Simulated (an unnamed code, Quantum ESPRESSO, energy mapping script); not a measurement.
# CuF2 monolayer: J from the energies of magnetic orders

Aim: the exchange couplings of CuF2 monolayer from the energies of a few collinear orders, and the ordering temperature that they give.

Calculated with Quantum ESPRESSO 7.5; PBE; plane waves, collinear spin, no spin–orbit coupling.

## 1. Starting point

The cell holds 3 atoms: 1 Cu and 2 F. Its edges and angles: a = 3.733 Å, b = 3.733 Å, c = 15.000 Å, α = 90.0°, β = 90.0°, γ = 90.0°. It derives from CuF2. one layer cut from the bulk crystal, unrelaxed, 15 A of vacuum. Vacuum lies along c.

The cell comes from a database of computed structures, and need not be the one that the compound takes in experiment.

No correction acts on the open shell here, which makes this the cheap baseline. These runs use Quantum ESPRESSO.

## 2. Order 1: parallel, cell A of 6 atoms

Each cell gets its own parallel run on the same mesh, so that most of the mesh error cancels in the differences.

The potential files are GBRV's for PBE; pw.x takes the functional from them.

File pw.in:

```
&control
  calculation = 'scf'
  prefix = 'pw'
  outdir = './tmp/'
  pseudo_dir = './pseudo/'
  verbosity = 'low'
/
&system
  ibrav = 0
  nat = 6
  ntyp = 2
  ecutwfc = 45
  ecutrho = 360
  nbnd = 47
  occupations = 'smearing'
  smearing = 'fd'
  degauss = 0.00367493
  nspin = 2
  starting_magnetization(1) = 0.0526
/
&electrons
  conv_thr = 1.5e-08
  electron_maxstep = 120
  mixing_beta = 0.3
  mixing_mode = 'plain'
/
ATOMIC_SPECIES
  Cu 63.5460 Cu.upf
  F 18.9984 F.upf
CELL_PARAMETERS angstrom
  3.73279800 0.00000000 0.00000000
  0.00000000 7.46559600 0.00000000
  0.00000000 0.00000000 15.00000000
ATOMIC_POSITIONS crystal
  Cu 0.00000000 0.00000000 0.50000000
  Cu 0.00000000 0.50000000 0.50000000
  F 0.50000000 0.00000000 0.50000000
  F 0.50000000 0.50000000 0.50000000
  F 0.00000000 0.25000000 0.50000000
  F 0.00000000 0.75000000 0.50000000
K_POINTS automatic
  7 4 1 0 0 0
```

On the command line:

```bash
$ OMP_NUM_THREADS=1 mpirun -n 8 pw.x -nk 4 -in pw.in > pw.out
```

The program printed:

```text
Program PWSCF v.7.5 starts
[...]
unit-cell volume          =    2820.8944 (a.u.)^3
     number of atoms/cell      =            6
[...]
number of electrons       =        66.00
     number of Kohn-Sham states=           47
     kinetic-energy cutoff     =      45.0000  Ry
     charge density cutoff     =     360.0000  Ry
     scf convergence threshold =      1.5E-08
[...]
Exchange-correlation=  SLA  PW   PBX  PBC
[...]
atomic species   magnetization
[...]
8 Sym. Ops., with inversion, found
[...]
number of k points=    12  Fermi-Dirac smearing, width (Ry)=  0.0037
[...]
iteration #  1     ecut=    45.00 Ry     beta= 0.30
[...]
total energy              =   -1001.75925414 Ry
     estimated scf accuracy    <       1.06195889 Ry
     total magnetization       =     0.87 Bohr mag/cell
     absolute magnetization    =     1.01 Bohr mag/cell
     iteration #  2     ecut=    45.00 Ry     beta= 0.30
[...]
total energy              =   -1002.00355627 Ry
     estimated scf accuracy    <       0.16611982 Ry
     total magnetization       =     0.62 Bohr mag/cell
     absolute magnetization    =     0.67 Bohr mag/cell
     iteration #  3     ecut=    45.00 Ry     beta= 0.30
[...]
total energy              =   -1002.01622145 Ry
     estimated scf accuracy    <       0.04065178 Ry
     total magnetization       =     0.72 Bohr mag/cell
     absolute magnetization    =     0.76 Bohr mag/cell
     iteration #  4     ecut=    45.00 Ry     beta= 0.30
[...]
total energy              =   -1002.01484024 Ry
     estimated scf accuracy    <       0.02244414 Ry
     total magnetization       =     0.68 Bohr mag/cell
     absolute magnetization    =     0.71 Bohr mag/cell
     iteration #  5     ecut=    45.00 Ry     beta= 0.30
[...]
total energy              =   -1002.01431988 Ry
     estimated scf accuracy    <       0.13487237 Ry
     total magnetization       =     0.67 Bohr mag/cell
     absolute magnetization    =     0.70 Bohr mag/cell
     iteration #  6     ecut=    45.00 Ry     beta= 0.30
[...]
total energy              =   -1002.01964794 Ry
     estimated scf accuracy    <       0.00250738 Ry
     total magnetization       =     0.58 Bohr mag/cell
     absolute magnetization    =     0.59 Bohr mag/cell
     iteration #  7     ecut=    45.00 Ry     beta= 0.30
[...]
total energy              =   -1002.01978582 Ry
     estimated scf accuracy    <       0.00275306 Ry
     total magnetization       =     0.58 Bohr mag/cell
     absolute magnetization    =     0.60 Bohr mag/cell
     iteration #  8     ecut=    45.00 Ry     beta= 0.30
[...]
total energy              =   -1002.02059375 Ry
     estimated scf accuracy    <       0.00200991 Ry
     total magnetization       =     0.56 Bohr mag/cell
     absolute magnetization    =     0.58 Bohr mag/cell
     iteration #  9     ecut=    45.00 Ry     beta= 0.30
[...]
total energy              =   -1002.02066490 Ry
     estimated scf accuracy    <       0.00764775 Ry
     total magnetization       =     0.47 Bohr mag/cell
     absolute magnetization    =     0.48 Bohr mag/cell
     iteration # 10     ecut=    45.00 Ry     beta= 0.30
[...]
total energy              =   -1002.02065821 Ry
     estimated scf accuracy    <       0.00399637 Ry
     total magnetization       =     0.34 Bohr mag/cell
     absolute magnetization    =     0.35 Bohr mag/cell
[...]
total energy              =   -1002.02119356 Ry
[...]
iteration # 26     ecut=    45.00 Ry     beta= 0.30
[...]
total energy              =   -1002.02120409 Ry
     estimated scf accuracy    <       0.00000034 Ry
     total magnetization       =    -0.01 Bohr mag/cell
     absolute magnetization    =     0.01 Bohr mag/cell
     iteration # 27     ecut=    45.00 Ry     beta= 0.30
[...]
total energy              =   -1002.02120510 Ry
     estimated scf accuracy    <       0.00000019 Ry
     total magnetization       =    -0.00 Bohr mag/cell
     absolute magnetization    =     0.00 Bohr mag/cell
     iteration # 28     ecut=    45.00 Ry     beta= 0.30
[...]
total energy              =   -1002.02120476 Ry
     estimated scf accuracy    <       0.00000004 Ry
     total magnetization       =    -0.00 Bohr mag/cell
     absolute magnetization    =     0.00 Bohr mag/cell
     iteration # 29     ecut=    45.00 Ry     beta= 0.30
[...]
total energy              =   -1002.02120523 Ry
     estimated scf accuracy    <       0.00000002 Ry
     total magnetization       =     0.00 Bohr mag/cell
[...]
atom   6 (R=0.206)  charge=  6.2302  magn=  0.0001
     End of self-consistent calculation
 ------ SPIN UP ------------
          k = 0.0000 0.0000 0.0000 ( 14385 PWs)   bands (ev):
  -116.1446-116.1440 -73.7563 -73.7552 -73.7490 -73.7483 -73.1070 -73.1067
   -26.9220 -26.5684 -26.4169 -26.2186 -10.9192  -9.4160  -9.4131  -9.0985
    -8.2048  -8.1063  -8.0755  -7.5179  -7.4066  -6.9863  -6.7655  -6.7632
    -6.3130  -5.9335  -5.9301  -5.9214  -5.7267  -5.6936  -5.6588  -5.1216
    -4.8951  -4.4296  -0.3860   1.2300   1.6246   2.3895   2.7989   3.1782
     3.3654   3.5615   4.1348   4.3295   4.5736   5.3445   6.0816
          k = 0.0000 0.1250 0.0000 ( 14414 PWs)   bands (ev):
  -116.1446-116.1440 -73.7563 -73.7553 -73.7490 -73.7483 -73.1069 -73.1067
   -26.8852 -26.6555 -26.3529 -26.2331 -10.7342  -9.6823  -9.3806  -9.1666
    -8.1782  -8.0868  -7.9542  -7.4799  -7.3513  -7.1306  -7.1219  -6.9497
    -5.9654  -5.9288  -5.9227  -5.7256  -5.7156  -5.6971  -5.3446  -5.2303
    -5.0182  -4.5371  -0.1164   1.3650   1.6201   1.8004   2.3536   3.1704
     3.3127   3.5503   4.2191   4.4152   5.3198   5.3321   6.0025
          k = 0.0000-0.2500 0.0000 ( 14430 PWs)   bands (ev):
  -116.1446-116.1440 -73.7562 -73.7554 -73.7490 -73.7483 -73.1070 -73.1067
   -26.7858 -26.7858 -26.2779 -26.2779 -10.2474 -10.2472  -9.2892  -9.2890
    -8.1246  -8.1245  -7.5877  -7.5876  -7.3493  -7.3493  -7.1932  -7.1932
[...]
3.7039   3.7039   4.0761   4.0761   6.0984   6.0985   6.2279
          k = 0.1429 0.0000 0.0000 ( 14379 PWs)   bands (ev):
  -116.1446-116.1440 -73.7563 -73.7552 -73.7491 -73.7484 -73.1069 -73.1067
[...]
3.6063   3.7672   4.3379   4.5491   4.7870   5.5083   6.3537
          k = 0.1429 0.1250 0.0000 ( 14403 PWs)   bands (ev):
  -116.1446-116.1440 -73.7563 -73.7553 -73.7491 -73.7484 -73.1069 -73.1067
[...]
3.4854   3.7877   4.3622   4.6267   5.5087   5.5432   6.2172
          k = 0.1429-0.2500 0.0000 ( 14408 PWs)   bands (ev):
  -116.1446-116.1440 -73.7562 -73.7554 -73.7491 -73.7484 -73.1069 -73.1067
[...]
3.8668   3.8668   4.3042   4.3042   6.2791   6.2915   6.2916
          k = 0.2857 0.0000 0.0000 ( 14387 PWs)   bands (ev):
  -116.1446-116.1440 -73.7563 -73.7552 -73.7494 -73.7487 -73.1069 -73.1067
[...]
4.2636   4.3763   4.9456   5.2055   5.4241   5.8086   5.9830
          k = 0.2857 0.1250 0.0000 ( 14389 PWs)   bands (ev):
  -116.1446-116.1440 -73.7562 -73.7553 -73.7494 -73.7487 -73.1069 -73.1067
[...]
4.0508   4.4362   4.7730   5.2447   5.9653   6.0610   6.0691
          k = 0.2857-0.2500 0.0000 ( 14406 PWs)   bands (ev):
  -116.1446-116.1440 -73.7562 -73.7554 -73.7494 -73.7487 -73.1069 -73.1067
[...]
4.3205   4.3205   4.9318   4.9318   6.1953   6.1953   6.4070
          k = 0.4286 0.0000 0.0000 ( 14343 PWs)   bands (ev):
  -116.1446-116.1440 -73.7563 -73.7552 -73.7497 -73.7490 -73.1069 -73.1067
[...]
4.2521   5.1886   5.1981   5.3281   5.7715   5.9462   5.9780
          k = 0.4286 0.1250 0.0000 ( 14347 PWs)   bands (ev):
[...]
k = 0.4286-0.2500 0.0000 ( 14326 PWs)   bands (ev):
[...]
------ SPIN DOWN ----------
          k = 0.0000 0.0000 0.0000 ( 14385 PWs)   bands (ev):
[...]
k = 0.0000 0.1250 0.0000 ( 14414 PWs)   bands (ev):
[...]
k = 0.0000-0.2500 0.0000 ( 14430 PWs)   bands (ev):
[...]
k = 0.1429 0.0000 0.0000 ( 14379 PWs)   bands (ev):
[...]
k = 0.1429 0.1250 0.0000 ( 14403 PWs)   bands (ev):
[...]
k = 0.1429-0.2500 0.0000 ( 14408 PWs)   bands (ev):
[...]
k = 0.2857 0.0000 0.0000 ( 14387 PWs)   bands (ev):
[...]
k = 0.2857 0.1250 0.0000 ( 14389 PWs)   bands (ev):
  -116.1434-116.1427 -73.7546 -73.7536 -73.7481 -73.7473 -73.1065 -73.1062
[...]
4.0498   4.4357   4.7724   5.2444   5.9650   6.0604   6.0686
          k = 0.2857-0.2500 0.0000 ( 14406 PWs)   bands (ev):
  -116.1434-116.1427 -73.7545 -73.7537 -73.7481 -73.7473 -73.1065 -73.1062
[...]
4.3198   4.3198   4.9313   4.9313   6.1948   6.1948   6.4067
          k = 0.4286 0.0000 0.0000 ( 14343 PWs)   bands (ev):
  -116.1434-116.1427 -73.7547 -73.7535 -73.7483 -73.7475 -73.1065 -73.1061
[...]
4.2516   5.1877   5.1973   5.3278   5.7709   5.9457   5.9777
          k = 0.4286 0.1250 0.0000 ( 14347 PWs)   bands (ev):
  -116.1434-116.1427 -73.7546 -73.7536 -73.7483 -73.7475 -73.1065 -73.1061
[...]
-4.1319  -2.8067   2.2112   2.6964   3.1233   3.4726   3.7279   4.2638
     4.3762   5.0405   5.3477   5.3551   5.3586   5.4946   5.9312
          k = 0.4286-0.2500 0.0000 ( 14326 PWs)   bands (ev):
  -116.1434-116.1427 -73.7545 -73.7537 -73.7483 -73.7475 -73.1065 -73.1061
   -26.5183 -26.5182 -26.3817 -26.3816 -10.9969 -10.9967 -10.0537 -10.0534
    -8.9242  -8.9241  -8.1714  -8.1713  -7.8886  -7.8886  -6.4866  -6.4866
    -5.5019  -5.5015  -5.3576  -5.3573  -5.1153  -5.1149  -4.9298  -4.9294
    -3.4127  -3.4119   2.6880   2.6881   2.9023   2.9023   4.2276   4.2276
     4.7335   4.7335   4.7489   4.7489   5.7988   5.7988   5.8529
     the Fermi energy is    -4.1827 ev
!    total energy              =   -1002.02120527 Ry
     estimated scf accuracy    <          7.2E-09 Ry
     smearing contrib. (-TS)   =      -0.00133733 Ry
     internal energy E=F+TS    =   -1002.01986794 Ry
     The total energy is F=E-TS. E is the sum of the following terms:
     one-electron contribution =   -2935.72775808 Ry
     hartree contribution      =    1473.97651652 Ry
     xc contribution           =    -114.79167425 Ry
     ewald contribution        =     574.52304787 Ry
     total magnetization       =     0.00 Bohr mag/cell
     absolute magnetization    =     0.00 Bohr mag/cell
     convergence has been achieved in  30 iterations
=------------------------------------------------------------------------------=
   JOB DONE.
=------------------------------------------------------------------------------=
```

The job ended after 96 s (8 MPI ranks of Arm Neoverse V2, shared host; peak memory 2.4 GiB).

No atom keeps a moment above 0.05 μB.

The run ends non-magnetic, not as typed: a moment turned or collapsed in the SCF or in the program's search for a lower state.

(Continued in part 2 of 2.)

[Logs and program files are shortened in this print: banners, set-up blocks, solver, clock and traceback lines can be left out without a mark of their own.]

[Logs are printed without paths, hosts, clocks, repeated set-up lines and the standing remarks that a program may print on its own settings, such as how far it seeks lower states.]

[Hosts, paths, dates, database ids (printed as entryN), source tags and the programs' standing remarks are cut or masked in the printed files.]

[Where a cell is said to come from a database of computed structures, the database is the Materials Project.]
